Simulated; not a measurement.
# Bi2WO6 (Aea2): band gap by G0W0 on r2SCAN, part 2 of 2

Aim: the quasiparticle gap of Bi2WO6 (Aea2), starting from r2SCAN.

r2SCAN, then G0W0 on it, plane waves, PAW. Known limits of the many-body steps: finite bands, screening cutoff and k mesh; no spin-orbit coupling in G0W0.

So far. Step 2 (Bands along the symmetry lines): Over mesh and path the gap is 2.260 eV, direct, at k = (0.000, 0.500, -0.500).

**3. The quasiparticle correction**

G0W0 replaces the xc potential by a self-energy built once from the orbitals of the start. Levels are corrected in the window of bands that the input names, at points of the mesh.

This step: G0W0 on r2SCAN, plane waves, PAW.

The input, input.yaml:

```yaml
crystal:
  lattice:
    - [5.48711112, 0.0, 0.0]
    - [0.0, 8.27625207, 2.74669485]
    - [0.0, -8.27625207, 2.74669485]
  atoms:
    - { symbol: Bi, position: [0.02362751, 0.71236433, 0.36571111] }
    - { symbol: Bi, position: [0.97637249, 0.36571111, 0.71236433] }
    - { symbol: Bi, position: [0.47637249, 0.21236433, 0.86571111] }
    - { symbol: Bi, position: [0.52362751, 0.86571111, 0.21236433] }
    - { symbol: W, position: [0.5, 0.50632939, 0.50632939] }
    - { symbol: W, position: [0.0, 0.00632939, 0.00632939] }
    - { symbol: O, position: [0.41903716, 0.54321996, 0.32793925] }
    - { symbol: O, position: [0.58096284, 0.32793925, 0.54321996] }
    - { symbol: O, position: [0.08096284, 0.04321996, 0.82793925] }
    - { symbol: O, position: [0.91903716, 0.82793925, 0.04321996] }
    - { symbol: O, position: [0.24442723, 0.19598959, 0.23919303] }
    - { symbol: O, position: [0.75557277, 0.23919303, 0.19598959] }
    - { symbol: O, position: [0.7622444, 0.00908548, 0.51016787] }
    - { symbol: O, position: [0.2377556, 0.51016787, 0.00908548] }
    - { symbol: O, position: [0.7377556, 0.50908548, 0.01016787] }
    - { symbol: O, position: [0.2622444, 0.01016787, 0.50908548] }
    - { symbol: O, position: [0.74442723, 0.73919303, 0.69598959] }
    - { symbol: O, position: [0.25557277, 0.69598959, 0.73919303] }
kpoints:
  mp_grid: { grid: [4, 4, 4] }
hamiltonian:
  xc: r2scan
  pseudopotentials: { kind: paw, source: dft }
scf:
  occupations: { method: fixed }
gw:
  n_empty_bands: 1483
  ecut_chi: 190.0
  qp_bands: [v4, c4]
  qp_kpoints: band_edges
  screening: { model: contour_deformation }
```

Command:

```
$ dft run input.yaml --threads 32 --pin off --max-ram 129024MiB --backend cuda --events-out ev --progress --plain --runs-dir out --devices 1 --max-vram 157GiB  # rebuilt from the run's record
```

Numbers of over 12 decimals in the logs are rounded to 6 here.

The program printed:

```text
GPUs: using 1 of 1 available (devices: 1).
[...]
Crystal: 18 atoms, lattice volume = 249.470 Å³
Basis set: ecut = 1050 eV, 19293 PW (Γ), exchange–correlation on 288×432×432 points (64 copies of the dense FFT grid, shifted against one another)
Bands: 132, of which v1, the nominal top of the filled ones, is band 110 counted from 1 (109 counted from 0)
Symmetry: 4 space group operations
[...]
k-points: 21 of 64 (time reversal used)
[...]
SCF iter   1: F=—  HF=-106960.460101 eV  |F-HF|=—  |Δ(HF+E_count)|=         —  Δρ=9.86e-2  dr2=3.99e1  dr2_τ=8.08e0  ethr=3.10e-3  ⟨swp⟩=5.0  Hψ=9291  notcnv=0  defer=416
[...]
SCF iter   6: F=—  HF=-106951.879593 eV  |F-HF|=—  |Δ(HF+E_count)|=   6.80e-3  Δρ=1.05e-3  dr2=2.43e-3  dr2_τ=9.05e-4  ethr=2.00e-5  ⟨swp⟩=3.0  Hψ=3912  notcnv=0  defer=419
[...]
SCF iter  10: F=—  HF=-106951.879842 eV  |F-HF|=—  |Δ(HF+E_count)|=   1.57e-6  Δρ=1.75e-5  dr2=6.08e-7  dr2_τ=1.93e-7  ethr=6.29e-9  ⟨swp⟩=2.0  Hψ=3556  notcnv=0  defer=342
[...]
SCF iter  12: F=-106951.879842 eV  HF=-106951.879842 eV  |F-HF|=1.46e-9  |Δ(HF+E_count)|=   1.43e-8  Δρ=1.51e-6  dr2=4.55e-9  dr2_τ=1.47e-9  ethr=4.55e-11  ⟨swp⟩=3.3  Hψ=6601  notcnv=0
SCF 1 converged in 12 iterations: F = -106951.879842 eV  dr2 = 4.55e-9
[...]
SCF converged after 12 iterations
[...]
13   114     14.5248   -16.3202    -4.3661   -21.4292  0.7711    15.2748    15.2677  root
    14   107     10.0896   -24.7472     3.5934   -20.8076  0.7501     9.7417     9.7435  root
    14   108     10.0896   -24.7472     3.5934   -20.8076  0.7501     9.7417     9.7435  root
    14   109     10.3205   -24.1035     3.1658   -20.5990  0.7571     9.9803     9.9818  root
    14   110     10.3205   -24.1035     3.1658   -20.5990  0.7571     9.9803     9.9818  root
    14   111     14.0380   -15.7580    -4.6330   -21.0903  0.7735    14.7438    14.7373  root
    14   112     14.0380   -15.7580    -4.6330   -21.0903  0.7735    14.7438    14.7373  root
    14   113     14.6164   -16.0341    -4.5261   -21.2700  0.7724    15.3331    15.3263  root
    14   114     14.6164   -16.0341    -4.5261   -21.2700  0.7724    15.3331    15.3263  root
    15   107     10.2630   -24.5684     3.4244   -20.8087  0.7532     9.9263     9.9278  root
    15   108     10.3066   -24.7351     3.4835   -20.9207  0.7525     9.9743     9.9758  root
    15   109     10.3936   -24.1256     3.1435   -20.6416  0.7582    10.0516    10.0531  root
    15   110     10.4071   -24.2192     3.1989   -20.6809  0.7572    10.0663    10.0678  root
    15   111     14.1633   -16.0274    -4.4053   -21.1436  0.7729    14.8806    14.8742  root
    15   112     14.1717   -16.0705    -4.4359   -21.2199  0.7721    14.8919    14.8853  root
    15   113     14.5191   -16.0332    -4.5474   -21.3041  0.7701    15.2499    15.2426  root
    15   114     14.5399   -16.2047    -4.5671   -21.5065  0.7688    15.2822    15.2746  root
    16   107     10.4151   -24.4592     3.3163   -20.8031  0.7558    10.0738    10.0753  root
    16   108     10.4151   -24.4592     3.3163   -20.8031  0.7558    10.0738    10.0753  root
    16   109     10.4617   -24.2170     3.0780   -20.8040  0.7599    10.1253    10.1268  root
    16   110     10.4617   -24.2170     3.0780   -20.8040  0.7599    10.1253    10.1268  root
    16   111     14.1846   -16.1959    -4.2563   -21.1764  0.7730    14.9152    14.9088  root
    16   112     14.1846   -16.1959    -4.2563   -21.1764  0.7730    14.9152    14.9088  root
    16   113     14.6981   -16.4653    -4.7740   -21.9998  0.7615    15.4679    15.4585  root
    16   114     14.6981   -16.4653    -4.7740   -21.9998  0.7615    15.4679    15.4585  root
    17   107     10.3551   -24.1982     3.2154   -20.6313  0.7574    10.0020    10.0036  root
    17   108     10.3551   -24.1982     3.2154   -20.6313  0.7574    10.0020    10.0036  root
    17   109     10.5148   -24.4488     3.1719   -20.9518  0.7584    10.1883    10.1896  root
    17   110     10.5148   -24.4488     3.1719   -20.9518  0.7584    10.1883    10.1896  root
    17   111     14.1851   -16.2015    -4.2558   -21.1820  0.7730    14.9161    14.9097  root
    17   112     14.1851   -16.2015    -4.2558   -21.1820  0.7730    14.9161    14.9097  root
    17   113     14.6976   -16.4603    -4.7733   -21.9937  0.7615    15.4670    15.4577  root
    17   114     14.6976   -16.4603    -4.7733   -21.9937  0.7615    15.4670    15.4577  root
    18   107     10.1412   -24.7250     3.6448   -20.7461  0.7475     9.8055     9.8071  root
    18   108     10.1607   -24.6711     3.6005   -20.7314  0.7491     9.8199     9.8215  root
    18   109     10.4565   -24.0172     3.0421   -20.6300  0.7605    10.1099    10.1114  root
    18   110     10.4610   -24.0714     3.0526   -20.6775  0.7603    10.1182    10.1197  root
    18   111     14.1036   -15.6214    -4.3263   -20.6223  0.7777    14.7836    14.7782  root
    18   112     14.1122   -15.6688    -4.3572   -20.7039  0.7769    14.7957    14.7901  root
    18   113     14.4619   -15.8155    -4.5413   -21.0610  0.7722    15.1728    15.1661  root
[...]
19   111     13.9816   -15.3038    -4.5220   -20.4874  0.7786    14.6487    14.6432  root
    19   112     13.9816   -15.3038    -4.5220   -20.4874  0.7786    14.6487    14.6432  root
    19   113     14.4379   -14.7181    -4.4334   -19.7637  0.7843    15.0546    15.0500  root
    19   114     14.4379   -14.7181    -4.4334   -19.7637  0.7843    15.0546    15.0500  root
    20   107      9.8936   -25.0537     3.9467   -20.7741  0.7422     9.5590     9.5607  root
    20   108      9.8936   -25.0537     3.9467   -20.7741  0.7422     9.5590     9.5607  root
    20   109     10.3932   -23.9038     3.0591   -20.4916  0.7599    10.0384    10.0400  root
    20   110     10.3932   -23.9038     3.0591   -20.4916  0.7599    10.0384    10.0400  root
    20   111     13.9005   -14.6602    -4.3902   -19.6569  0.7858    14.5112    14.5069  root
    20   112     13.9005   -14.6602    -4.3902   -19.6569  0.7858    14.5112    14.5069  root
    20   113     14.3453   -14.8003    -4.5137   -19.9345  0.7827    14.9706    14.9658  root
    20   114     14.3453   -14.8003    -4.5137   -19.9345  0.7827    14.9706    14.9658  root
```

Elapsed: 9.5 min, on 1 × NVIDIA GB200 with 32 threads of Arm Neoverse V2, shared host; peak memory 28 GiB; 27 min of CPU time.

Numbers from this step:

| Property | Result |
| --- | --- |
| bands summed | 1593 |
| RPA ε∞ on this mesh (eigenvalues) | 5.231, 5.398, 5.435 |
| plane waves in the screening matrix | 1493 |
| q-points in the mesh | 64 |
| G0W0 gap over the corrected points | 3.238 eV |
| k of the valence top | 0, -0.5, -0.5 |
| k of the conduction bottom | 0, -0.5, -0.5 |
| starting gap on the mesh | 2.269 eV |
| Z at the valence top | 0.7527 |
| Z at the conduction bottom | 0.7835 |
| least direct G0W0 gap over the corrected points | 3.238 eV |

Over all 21 irreducible mesh points the G0W0 gap is 3.238 eV, direct, at k = (0.000, -0.500, -0.500). The r2SCAN gap of this run on the mesh is 2.269 eV. The two states that bound the G0W0 gap lie that far apart at the start, so the correction of the gap is 3.238 − 2.269 = +0.969 eV. The start of this run differs from the step before in files (soft_2 PAW and hard PAW) and plane-wave cutoff (500 eV and 1050 eV).

Labels follow the order of the start: v1 is the top filled band, c1 the lowest empty one; levels that stay degenerate share a row, the window can cut a multiplet, doubted levels are not marked in this list, bands outside the window were not corrected, and the list may be a part of the corrected levels. Levels before and after the correction, in eV, zero at the valence-band top of each column:

```
           conduction bottom  valence top
Kohn-Sham               2.27         0.00
     G0W0               3.24         0.00
```

|  | level | occupation | energy (eV) |
| --- | --- | --- | --- |
| Kohn-Sham | (0 -0.5 -0.5) v4 | 2 | -0.666 |
| Kohn-Sham | (0 -0.5 -0.5) v3 | 2 | -0.561 |
| Kohn-Sham | (0 -0.5 -0.5) v2 | 2 | -0.479 |
| Kohn-Sham | (0 -0.5 -0.5) v1 | 2 | 0.000 |
| Kohn-Sham | (0 -0.5 -0.5) c1 | 0 | 2.269 |
| Kohn-Sham | (0 -0.5 -0.5) c2 | 0 | 3.356 |
| Kohn-Sham | (0 -0.5 -0.5) c3 | 0 | 3.445 |
| Kohn-Sham | (0 -0.5 -0.5) c4 | 0 | 3.764 |
| G0W0 | (0 -0.5 -0.5) v4 | 2 | -0.611 |
| G0W0 | (0 -0.5 -0.5) v3 | 2 | -0.508 |
| G0W0 | (0 -0.5 -0.5) v2 | 2 | -0.483 |
| G0W0 | (0 -0.5 -0.5) v1 | 2 | 0.000 |
| G0W0 | (0 -0.5 -0.5) c1 | 0 | 3.238 |
| G0W0 | (0 -0.5 -0.5) c2 | 0 | 3.965 |
| G0W0 | (0 -0.5 -0.5) c3 | 0 | 4.457 |
| G0W0 | (0 -0.5 -0.5) c4 | 0 | 4.713 |

The parts of the quasiparticle energy for the two states that bound the G0W0 gap, in eV on the run's own scale (QP = start + Σx + Σc − Vxc, with Σc at the quasiparticle energy):

| edge | k | band | start | Σx | Σc | Vxc | Z | QP |
| --- | --- | --- | --- | --- | --- | --- | --- | --- |
| valence top | (0.000, -0.500, -0.500) | 110 | 10.677 | −24.672 | 3.427 | −20.935 | 0.753 | 10.366 |
| conduction bottom | (0.000, -0.500, -0.500) | 111 | 12.946 | −15.604 | −4.157 | −20.420 | 0.783 | 13.605 |

**4. Spin-orbit coupling in r2SCAN**

This run has two-component orbitals with spin-orbit coupling.

This step: DFT, r2SCAN with spin-orbit coupling, plane waves, PAW.

input.yaml, as its differences from that of step 3:

```diff
@@ -26,12 +26,22 @@
   mp_grid: { grid: [4, 4, 4] }
+  band_path:
+    path:
+      - [0.0, 0.0, 0.0]
+      - [0.0, 0.5, -0.5]
+      - [0.0, 0.27753553, -0.72246447]
+      - [0.0, -0.27753553, -0.27753553]
+      - [-0.5, 0.0, 0.0]
+      - [-0.5, -0.27753553, -0.27753553]
+      - [-0.5, 0.27753553, -0.72246447]
+      - [-0.5, 0.5, -0.5]
+    npoints: 1
 hamiltonian:
   xc: r2scan
-  pseudopotentials: { kind: paw, source: dft }
 scf:
   occupations: { method: fixed }
-gw:
-  n_empty_bands: 1483
-  ecut_chi: 190.0
-  qp_bands: [v4, c4]
-  qp_kpoints: band_edges
-  screening: { model: contour_deformation }
+  n_extra_bands: 20
+magnetization:
+  noncollinear: true
+  spin_orbit: true
+output:
+  eigenvalues: true
```

The program printed:

```text
[...]
GPUs: using 1 of 1 available (devices: 1).
[...]
non-collinear run that drives no moment, with spin-orbit: no starting moment large enough to seed its density (crystal.atoms[].spin), no starting occupations that ask for one, no magnetisation constraint and no magnetic field, so the semilocal B_xc is pinned to zero
[...]
Crystal: 18 atoms, lattice volume = 249.470 Å³
Basis set: ecut = 500 eV, 6301 PW (Γ), exchange–correlation on 180×256×256 points (64 copies of the dense FFT grid, shifted against one another)
Bands: 180, of which v1, the nominal top of the filled ones, is band 160 counted from 1 (159 counted from 0)
Symmetry: 4 space group operations + 4 with time reversal
[...]
k-points: 21 of 64 (time reversal used)
Projection manifold: j_resolved (fully-relativistic pseudo-atomic orbitals)
[...]
SCF iter   1: F=—  HF=-77084.399215 eV  |F-HF|=—  |Δ(HF+E_count)|=         —  Δρ=9.35e-2  dr2=3.41e1  dr2_τ=6.59e-1  dr2_m=0.00e0 (ungated)  ethr=3.10e-3  |M|=0.00e0 ∫|m|=0.00e0 μB  |m|>n=0.0e0 m-floor=0.0e0 τ_xc=0.0e0  β_m=0.30  ⟨swp⟩=5.0  Hψ=14517  notcnv=0  defer=315
[...]
spin=Noncollinear: Resta preconditioning applied to the charge; magnetization (m_x, m_y, m_z) channels mix plain (no charge-response kernel on spin).
SCF iter   2: F=—  HF=-77079.095737 eV  |F-HF|=—  |Δ(HF+E_count)|=    5.30e0  Δρ=4.88e-2  dr2=8.53e0  dr2_τ=1.57e-1  dr2_m=0.00e0 (ungated)  ethr=3.10e-3  |M|=0.00e0 ∫|m|=0.00e0 μB  |m|>n=0.0e0 m-floor=0.0e0 τ_xc=0.0e0  β_m=0.42  ⟨swp⟩=2.8  Hψ=6843  notcnv=0  defer=325
SCF iter   3: F=—  HF=-77078.328026 eV  |F-HF|=—  |Δ(HF+E_count)|=   7.68e-1  Δρ=2.31e-2  dr2=9.26e-1  dr2_τ=1.83e-2  dr2_m=0.00e0 (ungated)  ethr=3.10e-3  |M|=0.00e0 ∫|m|=0.00e0 μB  |m|>n=0.0e0 m-floor=0.0e0 τ_xc=0.0e0  β_m=0.58  ⟨swp⟩=4.1  Hψ=9528  notcnv=0  defer=326
[...]
SCF 1 converged in 11 iterations: F = -77078.394006 eV  dr2 = 2.84e-8
[...]
SCF converged after 11 iterations
[...]
```

Wall time 4.9 s (1 × NVIDIA GB200 with 32 threads); peak memory 2.1 GiB; 36 s of CPU time.

Numbers from this step:

| Quantity | Value |
| --- | --- |
| gap | 2.287 eV |
| valence top at | Y |
| conduction bottom at | Y |
| least direct gap | 2.287 eV |

Over mesh and listed points the gap is 2.287 eV, direct, at k = (0.000, 0.500, -0.500). r2SCAN+SOC against r2SCAN: 2.287 − 2.260 = +0.027 eV, with the same mesh, set of files (read in its fully relativistic form for the spin-orbit run) and cutoff, and both edges at the same k points. The spin-orbit run sees mesh and listed points alone, so its gap is an upper bound: the coupling can move an edge off these points, the more so as this crystal has no centre of inversion, and the change over the zone, its sign included where it is small, is not known.

**5. The runs together**

Each gap is the least one over the points named; times are wall times on shared hosts, not benchmarks. A G0W0 time includes the run's own self-consistent start. Runs with listed points see these and the mesh alone, so an edge that moves elsewhere is missed. Rows marked * are further runs, not shown as steps, whose inputs differ from the G0W0 step on the same start in the columns given; solver thresholds can differ too. Symmetry makes (0.000, 0.500, -0.500) and (0.000, -0.500, -0.500) one point.

| level | mesh | files, cutoff | bands summed, screening | points | gap (eV) | valence top | conduction bottom | least direct gap (eV) | time |
| --- | --- | --- | --- | --- | --- | --- | --- | --- | --- |
| r2SCAN | 4×4×4 | soft_2 PAW, 500 eV | - | mesh and path | 2.260 | (0.000, 0.500, -0.500) | (0.000, 0.500, -0.500) | 2.260 | 3 s |
| r2SCAN+SOC | 4×4×4 | soft_2 PAW, 500 eV | - | mesh and listed points | 2.287 | (0.000, 0.500, -0.500) | (0.000, 0.500, -0.500) | 2.287 | 4.9 s |
| G0W0@r2SCAN* | 4×4×4 | hard PAW, 1050 eV | 854, 120 eV | all 21 irreducible mesh points | 3.204 | (0.000, -0.500, -0.500) | (0.000, -0.500, -0.500) | 3.204 | 3.9 min |
| G0W0@r2SCAN | 4×4×4 | hard PAW, 1050 eV | 1593, 190 eV | all 21 irreducible mesh points | 3.238 | (0.000, -0.500, -0.500) | (0.000, -0.500, -0.500) | 3.238 | 9.5 min |

**6. What came out**

| Item | Value |
| --- | --- |
| r2SCAN gap over mesh and path | 2.260 eV, direct, at k = (0.000, 0.500, -0.500) |
| G0W0@r2SCAN gap over all 21 irreducible mesh points | 3.238 eV, direct, at k = (0.000, -0.500, -0.500) |
| r2SCAN+SOC gap over mesh and listed points | 2.287 eV |
| GW settings | 4×4×4 mesh, 1483 empty bands, screening to 190 eV, hard PAW files |
| known limits | finite bands, screening cutoff and k mesh; no spin-orbit coupling in G0W0 |

What this shows: Over all 21 irreducible mesh points the G0W0 gap is 3.238 eV, direct, at k = (0.000, -0.500, -0.500). The r2SCAN gap of this run on the mesh is 2.269 eV. The two states that bound the G0W0 gap lie that far apart at the start, so the correction of the gap is 3.238 − 2.269 = +0.969 eV. The valence state moves by 10.366 − 10.677 = −0.311 eV and the conduction state by 13.605 − 12.946 = +0.659 eV, on the run's own scale; with 854 bands the edge states move by −0.062 and +0.873 eV, so the split between the edges depends on the bands and cutoff. Both edges that r2SCAN shows over mesh and path lie at k points where levels were corrected. Levels at other points were not corrected, so a lower G0W0 gap elsewhere in the zone is not ruled out. From 854 bands and 120 eV to 1593 bands and 190 eV the gap moves by 3.238 − 3.204 = +0.034 eV; bands and screening cutoff rise together, so their parts are not told apart. Two runs can't test a law of convergence, so the limit is not known. r2SCAN+SOC against r2SCAN: 2.287 − 2.260 = +0.027 eV, with the same mesh, set of files (read in its fully relativistic form for the spin-orbit run) and cutoff, and both edges at the same k points. The spin-orbit run sees mesh and listed points alone, so its gap is an upper bound: the coupling can move an edge off these points, the more so as this crystal has no centre of inversion, and the change over the zone, its sign included where it is small, is not known. What spin-orbit coupling does to the G0W0 levels was not computed, so no sum with the G0W0 gap is formed. The G0W0 runs are scalar-relativistic. No pair of G0W0 runs that differ in the mesh alone is shown (4×4×4 is a supercell whose nearest images lie 22 Å apart), so the error from the mesh is not known here. G0W0 is shown with one set of atomic data (hard PAW), so the error from the files is not known here.

[Paths, hosts, dates, memory and timing lines, banners, echoed tables and standing remarks are left out of the program output.]

[Logs are printed without paths, hosts, clocks, repeated set-up lines and the standing remarks that a program may print on its own settings, such as how far it seeks lower states.]

[Runs of the session that timed out or met a known fault of the program may be left out.]

[Cells called generated may have been cut or substituted from an entry of the Crystallography Open Database or the Materials Project.]

[Hosts, paths, dates, database ids (printed as entryN), source tags and the programs' standing remarks are cut or masked in the printed files.]

[Where an RPA ε∞ is given, it is that of the G0W0 mesh and is not shown converged in it. Names of k-points follow the symmetry that the program found, which can be lower than the space group named. Band edges on a path are those of the sampled points; other points can move an edge, and change direct to indirect where valleys lie close.]

[Hybrid gaps are those of their k-mesh and are not shown converged in it.]
